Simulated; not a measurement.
# AlBO3 (R-3c): Pb_B, q = 0, part 2 of 3

Wanted: the geometry of Pb_B at charge 0 in AlBO3 (R-3c), and the states that it brings. We take a cell of 80 host atoms with 1 B taken out and 1 Pb put in.

Plane-wave PAW DFT, PBEsol, HSE06 and PBE0 form with 0.308 exact exchange; relaxation and single points of a defect supercell.

So far: Set-up; Geometry, PBEsol.

## Step 3: Relaxing the atoms, HSE06

Level of this step: plane-wave PAW DFT, HSE06; relaxation of all atoms of a supercell.

A change of functional changes the forces, most of all where a carrier localises, so the structure is relaxed again under HSE06.

The sampling is now the zone centre alone.

Input file q0_M1.hrelax/input.yaml:

```yaml
crystal:
  checkpoint: "../q0_M1.relax.run"
  host: checkpoint
basis:
  ecutwfc: 420
  xc_grid: 2
hamiltonian:
  xc: hse06
kpoints:
  mp_grid: { grid: [1, 1, 1] }
magnetization:
  spin_polarized: true
  initial_magnetization: 1
  spin_locking: { lock_magnetization: hard }
scf:
  occupations: { method: fixed }
  max_iter: 100
output:
  forces: true
  charged_corrections:
    epsilon: [3.35, 3.35, 3.06]
    static_epsilon: [8.63, 8.63, 8.51]
    defect_position: [0.625, 0.625, 0.125]
relax:
  f_tol: 0.03
  max_steps: 40
  escape_saddle: false
checkpoint:
  read: "../q0_M1.relax.run"
  write: "../q0_M1.hrelax.run"
  compress: false
  write_wavefunctions: true
  write_every: 100000
```

On the command line:

```console
> dft run input.yaml --threads 32 --pin off --max-ram 84787MiB --backend cuda --events-out ev --progress --plain --runs-dir out --max-vram 78GiB
```

Numbers of over 12 decimals in the logs are rounded to 6 here.

The log of the run:

```text
[...]
Warning: the atoms were moved onto the symmetric positions of the space group found under crystal.symmetry.tolerance 1.0e-5 (fractional; [...]
Warning: checkpoint.read: the run can stay near the saved state's solution: 45 site(s) moved relative to the saved geometry (max |Δs| = 5.699e-6 fractional); [...]
Warning: checkpoint.read: hamiltonian.xc differs: saved pbesol, current hse06; the SCF iterates under this deck's functional from the saved state
crystal.checkpoint: the structure is that of <dir>, a `relax` run, at its step 10: its result, under pbesol at a charge of 0 e; 80 atoms read, 0 with a starting moment; this deck's functional is hse06; crystal.structure_sha256 for this input is
exact exchange: scf.exx.singularity resolves to wigner_seitz, which cuts the screened interaction at the faces of the exchange supercell's Wigner-Seitz cell, so that each pair interacts once, at the shortest of its separations (the periodic images that this [...]
[...]
davidson cushion auto → on  (no smearing: the cushion is to keep the highest requested band from converging to the state above it; pin scf.eigensolver.cushion to override)
[...]
GPU FFT provider: cuFFT
GPU libraries: cuBLAS 13.8.1, cuFFT 12.4.0, cuSOLVER 12.3.2
[...]
Crystal: 80 atoms, lattice volume = 635.403 Å³
Basis set: ecut = 420 eV, 12439 PW (Γ), exchange–correlation on 144×144×144 points (8 copies of the dense FFT grid, shifted against one another)
Bands: 278, of which v1, the nominal top of the filled ones, is band 198 counted from 1 (197 counted from 0)
Symmetry: 3 space group operations
[...]
k-points: 1
[...]
Starting moments: Σ|m| = 1 μB on 80 of 80 sites; this step starts from the density that it was given
[...]
GPU buffer pool allocated for 373248 grid points (all kernels)
[...]
iter 1 solved again at ethr=2.64e-4 eV; its pass at ethr=1.00e-1 eV (dr2=1.04e0 eV) is discarded
[...]
SCF iter   2: F=—  HF=-50166.380868 eV  |Δ(HF+E_count)|=   3.08e-1  Δρ=1.70e-3 (↑1.68e-3 ↓1.70e-3)  dr2=6.26e-2  dr2_m=3.77e-5  M=1.000 μB ∫|m|=1.138 μB  Hψ=2780
eigensolver tolerance schedule: the retry pair's looser diagonalisation over-reported the residual by 0.17 of it (diagonalisation noise at 0.19 of the residual, at the tolerance the schedule requests for it); [...]
SCF iter   3: F=—  HF=-50166.364188 eV  |Δ(HF+E_count)|=   1.67e-2  Δρ=5.12e-4 (↑5.05e-4 ↓5.12e-4)  dr2=4.04e-3  dr2_m=1.37e-5  M=1.000 μB ∫|m|=1.138 μB  Hψ=1282
[...]
SCF iter   9: F=-50166.364430 eV  HF=-50166.364430 eV  |Δ(HF+E_count)|=   9.13e-8  Δρ=1.18e-6 (↑1.18e-6 ↓1.15e-6)  dr2=1.75e-8  dr2_m=1.41e-9  M=1.000 μB ∫|m|=1.139 μB  Hψ=1669
SCF 1 converged in 9 iterations: F = -50166.364430 eV  dr2 = 1.75e-8
[...]
Exchange kernel: α = 0.2500, screened, ω = 0.2079 Å⁻¹, Wigner–Seitz truncation, v(0) = 832.2294 eV·Å³, q-mesh 1×1×1, nearest image of the exchange supercell L = 8.95 Å, pair-density grid 50×50×72, without the augmentation charges, whose exchange is taken in [...]
Frozen-core exchange: fock
[...]
SCF iter   6: F=-50175.173173 eV  HF=-50175.173187 eV  |Δ(HF+E_count)|=   9.06e-5  Δρ=4.30e-5 (↑3.58e-5 ↓4.30e-5)  dr2=1.90e-5  dr2_m=2.82e-6  M=1.000 μB ∫|m|=1.205 μB  Hψ=1676
SCF 2 stopped early in 6 iterations: F = -50175.173173 eV  dr2 = 1.90e-5
  Residual-converged pass: ⟨swp⟩=4.0  Hψ=1468  notcnv=0  max |occ|·‖R‖ = 6.2e-6 eV (tolerance 6.7e-6 eV)  dr2=1.93e-5  dr2_m=2.86e-6  dr2_onsite=2.13e-6  max |Δocc| = 0.0e0
hybrid outer 1: dexx = +1.495e-1 eV, tail = 1.81e-4 eV
SCF iter   1: F=—  HF=-50175.172199 eV  |Δ(HF+E_count)|=         —  Δρ=2.02e-5 (↑2.02e-5 ↓1.77e-5)  dr2=2.51e-6  dr2_m=9.28e-7  M=1.000 μB ∫|m|=1.205 μB  Hψ=1451
[...]
SCF iter   4: F=-50175.172202 eV  HF=-50175.172202 eV  |Δ(HF+E_count)|=   5.53e-7  Δρ=4.12e-6 (↑3.77e-6 ↓4.12e-6)  dr2=8.80e-8  dr2_m=5.49e-8  M=1.000 μB ∫|m|=1.205 μB  Hψ=1426
SCF 3 converged in 4 iterations: F = -50175.172202 eV  dr2 = 8.80e-8
[...]
hybrid outer 2: dexx = +2.259e-6 eV, tail = 3.50e-7 eV, Δε = 2.27e-3 eV (about 1.12e-4 eV left of the loop's levels), ΔF = 6.20e-3 eV/Å (tail 2.68e-3)
this state was not tested for a lower state beside it, because the functional holds exact exchange (a hybrid, or Hartree-Fock), whose exchange loop this test does not read (fock_operator); [...]
relax step   1: F+E_penalty+E_count = -50175.17220249 eV  Δ(F+E_penalty+E_count) = +0.000e0 eV  max|allowed force component| = 3.326e-1 eV/Å  Δτ_max = 0.0000 Å  (19 SCF iters, accepted)
[...]
relax step   2: F+E_penalty+E_count = -50175.21533732 eV  Δ(F+E_penalty+E_count) = -4.313e-2 eV  max|allowed force component| = 1.477e-1 eV/Å  Δτ_max = 0.0112 Å  (12 SCF iters, dr2 threshold 6.91e-6 eV, accepted)
relax step   3: F+E_penalty+E_count = -50175.22601869 eV  Δ(F+E_penalty+E_count) = -1.068e-2 eV  max|allowed force component| = 5.667e-2 eV/Å  Δτ_max = 0.0087 Å  (13 SCF iters, dr2 threshold 1.36e-6 eV, accepted)
relax step   4: F+E_penalty+E_count = -50175.22420208 eV  Δ(F+E_penalty+E_count) = +1.817e-3 eV  max|allowed force component| = 1.457e-1 eV/Å  Δτ_max = 0.0405 Å  (19 SCF iters, rejected (line search))
relax step   5: F+E_penalty+E_count = -50175.22861859 eV  Δ(F+E_penalty+E_count) = -2.600e-3 eV  max|allowed force component| = 3.051e-2 eV/Å  Δτ_max = 0.0168 Å  (17 SCF iters, accepted)
[...]
relax step   6: F+E_penalty+E_count = -50175.22928871 eV  Δ(F+E_penalty+E_count) = -6.701e-4 eV  max|allowed force component| = 1.271e-2 eV/Å  Δτ_max = 0.0097 Å  (14 SCF iters, accepted)
hybrid SCF converged: 3 outer / 14 inner (+0 warm-up), last move |dexx| = 1.90e-9 eV, tail = 5.86e-10 eV
Magnetization: 1.0000 μB (198.0000 up, 197.0000 down)
Absolute magnetization: 1.1427 μB (∫|ρ↑−ρ↓|, with the PAW one-centre terms)
[...]
Per-site moments (μB) at R_I (Å): [(5.1457314036028e-6, 0.773098), (-2.302054779733734e-5, 0.782524), (-7.428330360656207e-5, 0.562844), [... 6 left out ...]
Free energy (F): -50175.229289 eV
[...]
Internal energy: -50175.229289 eV  (E = F + TS)
E sigma→0 (E₀):  -50175.229289 eV
Fermi energy:    10.262750 (↑ 10.262750, ↓ 6.906293) eV
[...]
--- Forces (eV/Å), atoms counted from 1 ---
  atom   1  Al     0.00335355    -0.00028865    -0.00163727
  atom   2  Al     0.00155527     0.00026813     0.00250082
  [... 4 atoms left out ...]
  [... 74 more lines of this table ...]
  max |Σ_I F_I| component: 1.92e-4 eV/Å
--- Band table (eV) ---
[...]
guard bands above this table: 26 of the run's 278 bands. The solve was not asked for them (output.publish_guard_bands: true or output.eigenvalues: true publishes all)
--- Relaxed structure (6 steps of the walk, 5 accepted, 0 SCFs on fresh bases) ---
  F+E_penalty+E_count = -50175.22928871 eV   max|allowed force component| = 1.271e-2 eV/Å
  atoms:
    - { symbol: Al, position: [-0.000611, 0.001564, -0.003177] }
    - { symbol: Al, position: [0.248658, 0.250491, 0.252957] }
    [... 4 atoms left out ...]
  [... 74 more lines of this table ...]
```

It took 33 s on 1 × NVIDIA GB200 with 32 threads of Arm Neoverse V2, shared host; peak memory 1.9 GiB.

The steps of the relaxation:

```tsv
step	energy less that of the first step (eV)	largest force component (eV/Å)
1	0.0000	0.3326
2	-0.0431	0.1477
3	-0.0538	0.0567
4	-0.0520	0.1457
5	-0.0564	0.0305
6	-0.0571	0.0127
```

Relaxation step 4 was tried and not accepted.

The run keeps the 3 symmetry operations that it works with, so distortions that break them were not tested.

The atoms that moved most (Å):

```tsv
atom	dx	dy	dz	length
O45	0.015	0.015	0.024	0.032
O80	-0.021	0.006	0.024	0.032
O26	0.005	-0.021	0.024	0.032
Al21	-0.002	0.011	-0.005	0.013
Al41	-0.009	-0.008	-0.005	0.013
Al71	0.011	-0.004	-0.005	0.013
O76	0.011	0.006	0.003	0.013
O25	-0.010	0.007	0.003	0.012
```

The largest force component ends at 0.0127 eV/Å, within the tolerance of 0.03 eV/Å. The energy fell by 0.06 eV.

Neighbours of Pb63 at the end:

```tsv
atom	distance (Å)
O80	2.005
O45	2.005
O26	2.005
O69	2.523
O67	2.523
O68	2.523
Al21	2.897
Al71	2.897
Al41	2.897
```

## Step 4: Single point

This run also reports how far each state near the gap is spread, and the spin density at the nuclei.

Input file q0_M1.hyb/input.yaml:

```yaml
crystal:
  checkpoint: "../q0_M1.hrelax.run"
  host: checkpoint
basis:
  ecutwfc: 420
  xc_grid: 2
hamiltonian:
  xc: hse06
kpoints:
  mp_grid: { grid: [1, 1, 1] }
magnetization:
  spin_polarized: true
  initial_magnetization: 1
  spin_locking: { lock_magnetization: hard }
scf:
  occupations: { method: fixed }
  max_iter: 100
output:
  forces: true
  charged_corrections:
    epsilon: [3.35, 3.35, 3.06]
    static_epsilon: [8.63, 8.63, 8.51]
    defect_position: [0.625, 0.625, 0.125]
  eigenvalues: true
  eigenstates: { localisation: true }
  efg: {}
checkpoint:
  read: "../q0_M1.hrelax.run"
  write: "../q0_M1.hyb.run"
  compress: false
  write_wavefunctions: false
  write_every: 100000
```

The log of the run:

```text
[...]
Pb: output.efg is read without spin–orbit coupling, which moves field gradients at and beside such atoms by some per cent and up to a factor of two; PAW files take it under magnetization.noncollinear and magnetization.spin_orbit
[...]
GPU FFT provider: cuFFT
GPU libraries: cuBLAS 13.8.1, cuFFT 12.4.0, cuSOLVER 12.3.2
[...]
Crystal: 80 atoms, lattice volume = 635.403 Å³
Basis set: ecut = 420 eV, 12439 PW (Γ), exchange–correlation on 144×144×144 points (8 copies of the dense FFT grid, shifted against one another)
Bands: 278, of which v1, the nominal top of the filled ones, is band 198 counted from 1 (197 counted from 0)
Symmetry: 3 space group operations
[...]
k-points: 1
[...]
SCF 2 converged in 2 iterations: F = -50175.229289 eV  dr2 = 1.06e-11
[...]
Magnetization: 1.0000 μB (198.0000 up, 197.0000 down)
Absolute magnetization: 1.1427 μB (∫|ρ↑−ρ↓|, with the PAW one-centre terms)
[...]
Per-site moments (μB) at R_I (Å): [(5.145637310000995e-6, 0.773098), (-2.3020480762031012e-5, 0.782524), (-7.428249801246631e-5, 0.562844), [... 6 left out ...]
Free energy (F): -50175.229289 eV
[...]
Internal energy: -50175.229289 eV  (E = F + TS)
E sigma→0 (E₀):  -50175.229289 eV
Fermi energy:    10.262750 (↑ 10.262750, ↓ 6.906292) eV
[...]
--- Forces (eV/Å), atoms counted from 1 ---
  atom   1  Al     0.00335348    -0.00028855    -0.00163665
  atom   2  Al     0.00155538     0.00026823     0.00250112
  [... 4 atoms left out ...]
  [... 74 more lines of this table ...]
  max |Σ_I F_I| component: 7.92e-6 eV/Å
--- PAW observables at the nuclei: V_zz in 10²¹ V/m², potentials from the cell's mean, atoms counted from 1 ---
  [...]
--- Band table (eV) ---
[...]
```

Run time: 10 s. Hardware: 1 × NVIDIA GB200 with 32 threads; peak memory 2.2 GiB.

From eigenstates.tsv, first k-point; energies on the run's zero. The participation number counts the atoms that a state is spread over, of 80; bands count from 0.

```tsv
spin	band	energy (eV)	occupation	participation	largest share on	share
down	191	6.234	1.00	26.5	O19	0.08
down	192	6.338	1.00	16.8	O80	0.11
down	193	6.338	1.00	16.8	O45	0.11
down	194	6.639	1.00	9.7	O26	0.18
down	195	6.906	1.00	10.6	O26	0.16
down	196	6.906	1.00	10.6	O80	0.18
down	197	12.009	0.00	6.1	Pb63	0.30
down	198	14.602	0.00	34.4	B14	0.08
down	199	14.900	0.00	40.6	B14	0.08
down	200	14.979	0.00	19.9	B64	0.17
down	201	15.020	0.00	27.3	B14	0.15
up	192	6.226	1.00	29.4	O26	0.06
up	193	6.226	1.00	29.4	O40	0.07
up	194	6.531	1.00	10.7	O26	0.17
up	195	6.707	1.00	11.8	O45	0.18
up	196	6.707	1.00	11.8	O26	0.17
up	197	10.263	1.00	5.8	Pb63	0.32
up	198	14.546	0.00	35.1	Pb63	0.07
up	199	14.855	0.00	30.4	B14	0.11
up	200	14.948	0.00	24.2	B64	0.16
up	201	14.999	0.00	27.5	B14	0.13
up	202	15.246	0.00	26.7	Pb63	0.10
```

Under HSE06 at the zone centre alone, the highest filled state is spin up, spread over 6 of 80 atoms, and the lowest empty one, 1.75 eV above it, is spin down, spread over 6 of 80 atoms.

The largest moments in the atoms' spheres: O26 0.17, O45 0.17, O80 0.17, Pb63 0.11, O68 0.02, O69 0.02 μB.

Isotropic hyperfine couplings from the contact spin densities (Fermi contact term with core polarisation, no dipolar part), the largest:

```tsv
atom	isotope	distance from the centre (Å)	contact spin density (e/Å³)	A (MHz)
Pb63	207Pb	0.29	242	34051.9
O26	17O	1.97	1.10	-98.9
O45	17O	1.97	1.10	-98.9
O80	17O	1.97	1.10	-98.9
O67	17O	2.75	0.307	-27.6
O68	17O	2.75	0.307	-27.6
O69	17O	2.76	0.307	-27.6
Al11	27Al	5.29	0.147	25.4
O15	17O	4.17	0.116	-10.4
O16	17O	4.17	0.116	-10.4
```

[end of part 2 of 3]

[Logs are printed without paths, hosts, clocks, repeated set-up lines and the standing remarks that a program may print on its own settings, such as how far it seeks lower states.]

[Hosts, paths, dates, database ids (printed as entryN), source tags and the programs' standing remarks are cut or masked in the printed files.]

[A defect's name tells the site on which it was built; relaxed atoms can leave that site.]

[For some hosts the program warned that the k-mesh of the response run may be too coarse for force constants and the static dielectric constant; such warnings are not shown here.]
